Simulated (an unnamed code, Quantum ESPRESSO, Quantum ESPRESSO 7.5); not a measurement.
## Ba(110), 5 layers: vacuum level and surface dipole

Wanted: work functions and the surface dipole of Ba(110), 5 layers at several levels, with their cost.

Main program and level: Quantum ESPRESSO 7.5; plane-wave DFT, PBE, GBRV ultrasoft pseudopotentials (cross-check by the unnamed code with PAW datasets).

Experimental background.

For Ba (polycrystalline sample, no single face), “Anisotropic work function of elemental crystals” (2019, arxiv:1902.07811) quotes earlier work: work function, loosely compared (polycrystalline sample, no single face) 2.53 eV.

## (1) Starting point

The cell holds 5 atoms: 5 Ba. Its edges and angles: a = 4.347 Å, b = 4.347 Å, c = 30.199 Å, α = 90.0°, β = 90.0°, γ = 70.5°. It derives from Ba. Vacuum lies along c.

## (2) Relaxation with pw.x

The free layers are relaxed; atoms flagged 0 0 0 stay at their bulk places.

relax.in

```
&control
  prefix = 'relax'
  outdir = './out'
  pseudo_dir = './pseudo'
  nstep = 40
  forc_conv_thr = 0.001
  calculation = 'relax'
/
&system
  ibrav = 0
  nat = 5
  ntyp = 1
  ecutwfc = 40
  ecutrho = 200
  occupations = 'smearing'
  smearing = 'mv'
  degauss = 0.02
/
&electrons
  conv_thr = 1e-07
  mixing_beta = 0.4
  electron_maxstep = 120
  mixing_mode = 'local-TF'
/
&ions
/
ATOMIC_SPECIES
  Ba  137.3270  ba_pbe_v1.uspp.F.UPF
CELL_PARAMETERS angstrom
  3.54967604155647 -2.51000000000000 0.00000000000000
  3.54967604155647 2.51000000000000 0.00000000000000
  0.00000000000000 0.00000000000000 30.19870416622587
ATOMIC_POSITIONS crystal
  Ba  0.000000000000 0.000000000000 0.264912029204
  Ba  0.500000000000 0.500000000000 0.382456014602
  Ba  0.000000000000 0.000000000000 0.500000000000 0 0 0
  Ba  0.500000000000 0.500000000000 0.617543985398
  Ba  0.000000000000 0.000000000000 0.735087970796
K_POINTS automatic
  8 8 1 0 0 0
```

The run is started by

```console
$ OMP_NUM_THREADS=1 mpirun -n 4 pw.x -nk 4 -in relax.in > relax.out
```

The program printed:

```text
Program PWSCF v.7.5 starts
[citation notice left out]

     Parallel version (MPI & OpenMP), running on       4 processor cores
     Number of MPI processes:                 4
     Threads/MPI process:                     1

     MPI processes distributed on     1 nodes
[...]
Current dimensions of program PWSCF are:
     Max number of different atomic species (ntypx) = 10
     Max number of k-points (npk) =  40000
     Max angular momentum in pseudopotentials (lmaxx) =  4
     Message from routine setup:
     using ibrav=0 with symmetry is DISCOURAGED, use correct ibrav instead

     K-points division:     npool     =       4
     Subspace diagonalization in iterative solution of the eigenvalue problem:
     a serial algorithm will be used

     G-vector sticks info
     --------------------
     sticks:   dense  smooth     PW     G-vecs:    dense   smooth      PW
     Sum        1019     809    241               173715   124133   20165

     Using Slab Decomposition

     bravais-lattice index     =            0
     lattice parameter (alat)  =       8.2155  a.u.
     unit-cell volume          =    3631.4272 (a.u.)^3
     number of atoms/cell      =            5
     number of atomic types    =            1
     number of electrons       =        50.00
     number of Kohn-Sham states=           30
     kinetic-energy cutoff     =      40.0000  Ry
     charge density cutoff     =     200.0000  Ry
     scf convergence threshold =      1.0E-07
     mixing beta               =       0.4000
     number of iterations used =            8  local-TF  mixing
     energy convergence thresh.=      1.0E-04
     force convergence thresh. =      1.0E-03
     Exchange-correlation= SLA  PW   PBE  PBE
                           (   1   4   3   4   0   0   0)
     nstep                     =           40

     celldm(1)=   8.215485  celldm(2)=   0.000000  celldm(3)=   0.000000
     celldm(4)=   0.000000  celldm(5)=   0.000000  celldm(6)=   0.000000

     crystal axes: (cart. coord. in units of alat)
               a(1) = (   0.816497  -0.577350   0.000000 )
               a(2) = (   0.816497   0.577350   0.000000 )
               a(3) = (   0.000000   0.000000   6.946307 )

     reciprocal axes: (cart. coord. in units 2 pi/alat)
               b(1) = (  0.612372 -0.866025  0.000000 )
               b(2) = (  0.612372  0.866025 -0.000000 )
               b(3) = ( -0.000000  0.000000  0.143961 )

     PseudoPot. # 1 for Ba read from file:
     ./pseudo/ba_pbe_v1.uspp.F.UPF
     Pseudo is Ultrasoft + core correction, Zval = 10.0
     Generated by new atomic code, or converted to UPF format
     Using radial grid of  907 points,  7 beta functions with:
                l(1) =   0
                l(2) =   0
                l(3) =   1
                l(4) =   1
                l(5) =   2
                l(6) =   2
                l(7) =   3
     Q(r) pseudized with  6 coefficients,  rinner =    1.700   1.700   1.700
                                                       1.700   1.700   1.700
                                                       1.700

     atomic species   valence    mass     pseudopotential
     Ba               10.00   137.32700     Ba( 1.00)

      8 Sym. Ops., with inversion, found

   Cartesian axes

     site n.     atom                  positions (alat units)
         1        Ba     tau(   1) = (   0.0000000   0.0000000   1.8401602  )
         2        Ba     tau(   2) = (   0.8164966   0.0000000   2.6566568  )
         3        Ba     tau(   3) = (   0.0000000   0.0000000   3.4731534  )
         4        Ba     tau(   4) = (   0.8164966   0.0000000   4.2896500  )
         5        Ba     tau(   5) = (   0.0000000   0.0000000   5.1061465  )

     number of k points=    21  Marzari-Vanderbilt smearing, width (Ry)=  0.0200
                       cart. coord. in units 2pi/alat
        k(    1) = (   0.0000000   0.0000000   0.0000000), wk =   0.0312500
        k(    2) = (   0.0765466   0.1082532   0.0000000), wk =   0.1250000
        k(    3) = (   0.1530931   0.2165064   0.0000000), wk =   0.1250000
        k(    4) = (   0.2296397   0.3247595   0.0000000), wk =   0.1250000
        k(    5) = (  -0.3061862  -0.4330127   0.0000000), wk =   0.0625000
        k(    6) = (   0.1530931   0.0000000   0.0000000), wk =   0.0625000
        k(    7) = (   0.2296397   0.1082532   0.0000000), wk =   0.1250000
        k(    8) = (   0.3061862   0.2165064   0.0000000), wk =   0.1250000
        k(    9) = (  -0.2296397  -0.5412659   0.0000000), wk =   0.1250000
        k(   10) = (  -0.1530931  -0.4330127   0.0000000), wk =   0.1250000
[...]
k(   21) = (  -0.6123724   0.0000000   0.0000000), wk =   0.0312500

     Dense  grid:   173715 G-vectors     FFT dimensions: (  40,  40, 270)

     Smooth grid:   124133 G-vectors     FFT dimensions: (  36,  36, 240)

     Estimated max dynamical RAM per process >     426.17 MB

     Estimated total dynamical RAM >       1.54 GB

     Check: negative core charge=   -0.000001

     Initial potential from superposition of free atoms

     starting charge      49.9250, renormalised to      50.0000

     negative rho (up, down):  4.721E-01 0.000E+00
     Starting wfcs are   65 randomized atomic wfcs

     total cpu time spent up to now is        7.8 secs

     per-process dynamical memory:   158.2 Mb

     Self-consistent Calculation

     iteration #  1     ecut=    40.00 Ry     beta= 0.40
     Davidson diagonalization with overlap
     ethr =  1.00E-02,  avg # of iterations =  1.8

     negative rho (up, down):  4.601E-01 0.000E+00

     total cpu time spent up to now is       18.5 secs

     total energy              =    -351.37594385 Ry
     estimated scf accuracy    <       0.86515666 Ry

     iteration #  2     ecut=    40.00 Ry     beta= 0.40
[...]
negative rho (up, down):  4.202E-01 0.000E+00

[...]
total energy              =    -351.29876056 Ry
     estimated scf accuracy    <       0.60825336 Ry

     iteration #  3     ecut=    40.00 Ry     beta= 0.40
[...]
negative rho (up, down):  4.454E-01 0.000E+00

[...]
total energy              =    -351.33875992 Ry
     estimated scf accuracy    <       0.09053851 Ry

     iteration #  4     ecut=    40.00 Ry     beta= 0.40
[...]
negative rho (up, down):  4.436E-01 0.000E+00

[...]
total energy              =    -351.34573843 Ry
     estimated scf accuracy    <       0.08351374 Ry

[...]
convergence has been achieved in   7 iterations

     negative rho (up, down):  4.409E-01 0.000E+00

     Forces acting on atoms (cartesian axes, Ry/au):

     atom    1 type  1   force =     0.00000000    0.00000000    0.00187860
     atom    2 type  1   force =     0.00000000    0.00000000   -0.00216863
     atom    3 type  1   force =     0.00000000    0.00000000    0.00000000
     atom    4 type  1   force =     0.00000000    0.00000000    0.00216863
     atom    5 type  1   force =     0.00000000    0.00000000   -0.00187860

     Total force =     0.004058     Total SCF correction =     0.000070
     Energy error            =      2.1E-05 Ry
     Gradient error          =      2.2E-03 Ry/Bohr

     number of scf cycles    =   3
     number of bfgs steps    =   2

     energy             old  =    -351.3406802211 Ry
     energy             new  =    -351.3407012924 Ry

     CASE: energy            _new < energy            _old

     new trust radius        =       0.0040607667 bohr
     new conv_thr            =       0.0000000010 Ry

ATOMIC_POSITIONS (crystal)
Ba               0.0000000000        0.0000000000        0.2650522533
Ba               0.5000000000        0.5000000000        0.3822942929
Ba               0.0000000000        0.0000000000        0.5000000000    0   0   0
Ba               0.5000000000        0.5000000000        0.6177057071
Ba               0.0000000000        0.0000000000        0.7349477467

[...]
NEW-OLD atomic charge density approx. for the potential

     Check: negative core charge=   -0.000001

     negative rho (up, down):  4.409E-01 0.000E+00

     total cpu time spent up to now is      338.6 secs

     per-process dynamical memory:   215.6 Mb

[...]
!    total energy              =    -351.34073105 Ry
[...]
Total force =     0.003768     Total SCF correction =     0.000030
[...]
number of bfgs steps    =   3
[...]
energy             new  =    -351.3407310530 Ry
[...]
new trust radius        =       0.0060911501 bohr
[...]
!    total energy              =    -351.34077189 Ry
[...]
Total force =     0.003350     Total SCF correction =     0.000022
[...]
number of bfgs steps    =   4
[...]
energy             new  =    -351.3407718875 Ry
[...]
new trust radius        =       0.0091367252 bohr
[...]
!    total energy              =    -351.34082426 Ry
[...]
Total force =     0.002702     Total SCF correction =     0.000075
[...]
number of bfgs steps    =   5
[...]
energy             new  =    -351.3408242589 Ry
[...]
new trust radius        =       0.0137050877 bohr
[...]
Self-consistent Calculation

     iteration #  1     ecut=    40.00 Ry     beta= 0.40
     Davidson diagonalization with overlap
     ethr =  1.00E-06,  avg # of iterations =  4.3

     negative rho (up, down):  4.411E-01 0.000E+00

     total cpu time spent up to now is      654.9 secs

     total energy              =    -351.34088285 Ry
     estimated scf accuracy    <       0.00023662 Ry

[...]
iteration # 10     ecut=    40.00 Ry     beta= 0.40
[...]
negative rho (up, down):  4.411E-01 0.000E+00

[...]
End of self-consistent calculation

          k = 0.0000 0.0000 0.0000 ( 15567 PWs)   bands (ev):

   -26.7000 -26.7000 -26.3387 -26.2744 -26.2712 -11.9776 -11.9750 -11.6921
   -11.6920 -11.6492 -11.6365 -11.6365 -11.4523 -11.4031 -11.3334 -11.3163
   -11.3061 -11.2882 -11.2466 -11.2466  -0.0809   0.2226   0.6939   1.2185
     1.5681   2.9697   2.9751   3.2599   3.3375   3.5823

          k = 0.0765 0.1083 0.0000 ( 15556 PWs)   bands (ev):

   -26.6970 -26.6970 -26.3351 -26.2713 -26.2685 -11.9690 -11.9676 -11.7309
   -11.7282 -11.6555 -11.6550 -11.6342 -11.4771 -11.4021 -11.3645 -11.3358
   -11.3164 -11.3134 -11.2668 -11.2646   0.1309   0.4252   0.8876   1.4143
     1.7789   3.0066   3.0068   3.2516   3.3043   3.4812

          k = 0.1531 0.2165 0.0000 ( 15530 PWs)   bands (ev):

   -26.6895 -26.6895 -26.3265 -26.2639 -26.2622 -11.9504 -11.9500 -11.8406
   -11.8396 -11.6725 -11.6696 -11.6134 -11.5612 -11.4529 -11.4398 -11.3975
   -11.3455 -11.3322 -11.2778 -11.2767   0.6954   0.9421   1.3428   1.8333
     2.2520   2.9587   3.0424   3.0982   3.1809   3.3308

          k = 0.2296 0.3248 0.0000 ( 15496 PWs)   bands (ev):

   -26.6820 -26.6820 -26.3179 -26.2565 -26.2560 -11.9536 -11.9531 -11.9337
   -11.9333 -11.6835 -11.6794 -11.6562 -11.6308 -11.5562 -11.4719 -11.4127
   -11.3852 -11.3235 -11.2865 -11.2766   1.4094   1.4987   1.6965   1.9943
     2.3414   2.9362   3.0539   3.1597   3.2232   3.2659

          k =-0.3062-0.4330 0.0000 ( 15444 PWs)   bands (ev):

   -26.6789 -26.6789 -26.3142 -26.2534 -26.2534 -11.9980 -11.9974 -11.9307
   -11.9292 -11.7126 -11.6792 -11.6730 -11.6563 -11.5983 -11.4481 -11.4197
   -11.4172 -11.3171 -11.2910 -11.2765   1.7469   1.7472   1.9361   1.9448
     2.0999   2.8996   3.0444   3.1205   3.2022   3.2618

          k = 0.1531 0.0000 0.0000 ( 15515 PWs)   bands (ev):

   -26.6947 -26.6947 -26.3331 -26.2690 -26.2660 -11.9657 -11.9637 -11.7157
   -11.7156 -11.6966 -11.6958 -11.6340 -11.4490 -11.4278 -11.3601 -11.3398
   -11.3346 -11.3107 -11.3047 -11.3001   0.2016   0.4988   0.9591   1.4723
     1.8215   3.0084   3.0293   3.3267   3.5351   3.5452

[...]
the Fermi energy is     2.5543 ev

!    total energy              =    -351.34088214 Ry
     estimated scf accuracy    <          2.9E-10 Ry
     smearing contrib. (-TS)   =       0.00273130 Ry
     internal energy E=F+TS    =    -351.34361343 Ry

     The total energy is F=E-TS. E is the sum of the following terms:
     one-electron contribution =    -898.07888984 Ry
     hartree contribution      =     453.38980263 Ry
     xc contribution           =    -137.95216260 Ry
     ewald contribution        =     231.29763639 Ry

     convergence has been achieved in  10 iterations

     negative rho (up, down):  4.411E-01 0.000E+00

     Forces acting on atoms (cartesian axes, Ry/au):

     atom    1 type  1   force =     0.00000000    0.00000000    0.00095358
     atom    2 type  1   force =     0.00000000    0.00000000   -0.00078703
     atom    3 type  1   force =     0.00000000    0.00000000    0.00000000
     atom    4 type  1   force =     0.00000000    0.00000000    0.00078703
     atom    5 type  1   force =     0.00000000    0.00000000   -0.00095358

     Total force =     0.001749     Total SCF correction =     0.000053
     Energy error            =      5.8E-05 Ry
     Gradient error          =      9.5E-04 Ry/Bohr

     bfgs converged in   7 scf cycles and   6 bfgs steps
     (criteria: energy <  1.0E-04 Ry, force <  1.0E-03 Ry/Bohr)

     End of BFGS Geometry Optimization

     Final energy             =    -351.3408821392 Ry

     File ./out/relax.bfgs deleted, as requested
Begin final coordinates

ATOMIC_POSITIONS (crystal)
Ba               0.0000000000        0.0000000000        0.2655041377
Ba               0.5000000000        0.5000000000        0.3817872955
Ba               0.0000000000        0.0000000000        0.5000000000    0   0   0
Ba               0.5000000000        0.5000000000        0.6182127045
Ba               0.0000000000        0.0000000000        0.7344958623
End final coordinates

[...]
=------------------------------------------------------------------------------=
   JOB DONE.
=------------------------------------------------------------------------------=
```

Elapsed: 13 min, on 4 MPI ranks of Arm Neoverse N1, shared host; peak memory 1.8 GiB.

The steps of the relaxation:

| step | energy less that of the first step (eV) | largest force (eV/Å) |
| --- | --- | --- |
| 1 | 0.0000 | 0.0633 |
| 2 | -0.0003 | 0.0571 |
| 3 | -0.0006 | 0.0558 |
| 4 | -0.0010 | 0.0513 |
| 5 | -0.0015 | 0.0449 |
| 6 | -0.0022 | 0.0349 |
| 7 | -0.0030 | 0.0245 |

The atoms that moved most (Å):

| atom | dx | dy | dz | length |
| --- | --- | --- | --- | --- |
| Ba2 | 0.000 | 0.000 | -0.020 | 0.020 |
| Ba4 | 0.000 | 0.000 | 0.020 | 0.020 |
| Ba5 | 0.000 | 0.000 | -0.018 | 0.018 |
| Ba1 | 0.000 | 0.000 | 0.018 | 0.018 |

Final coordinates:

```xyz
5
Lattice="3.5497 -2.5100 0.0000 3.5497 2.5100 0.0000 0.0000 0.0000 30.1987" Properties=species:S:1:pos:R:3
Ba    0.0000    0.0000    8.0179
Ba    3.5497    0.0000   11.5295
Ba    0.0000    0.0000   15.0994
Ba    3.5497    0.0000   18.6692
Ba    0.0000    0.0000   22.1808
```

 On the free atoms the largest force ends at 0.025 eV/Å.

Numbers from this step:

* free energy: -4780.2362 eV
* Fermi energy: 2.554 eV

The program's own clock; routines nest. Time by routine:

| routine | wall time (s) | calls |
| --- | --- | --- |
| PWSCF | 756.3 | 1 |
| electrons | 728.4 | 7 |
| c_bands | 491.4 | 65 |
| cegterg | 421.4 | 390 |
| h_psi | 328 | 1492 |
| fftw | 284.1 | 65408 |
| vloc_psi | 258 | 1492 |
| sum_band | 111.7 | 65 |
| mix_rho | 76.5 | 65 |
| calbec | 55.2 | 2050 |
| ffts | 46.72 | 6311 |
| newd | 36 | 68 |
| add_vuspsi | 34.63 | 1492 |
| h_psi:calbec | 34.62 | 1492 |

(Continued in part 2 of 6.)

[Logs are printed without paths, hosts, clocks, repeated set-up lines and the standing remarks that a program may print on its own settings, such as how far it seeks lower states.]

[Hosts, paths, dates, database ids (printed as entryN), source tags and the programs' standing remarks are cut or masked in the printed files.]

[Maps of the electrostatic potential energy from the unnamed code leave out the sawtooth potential of an applied field or a dipole correction, so their vacuum need not be flat; planar profiles and work functions include it.]
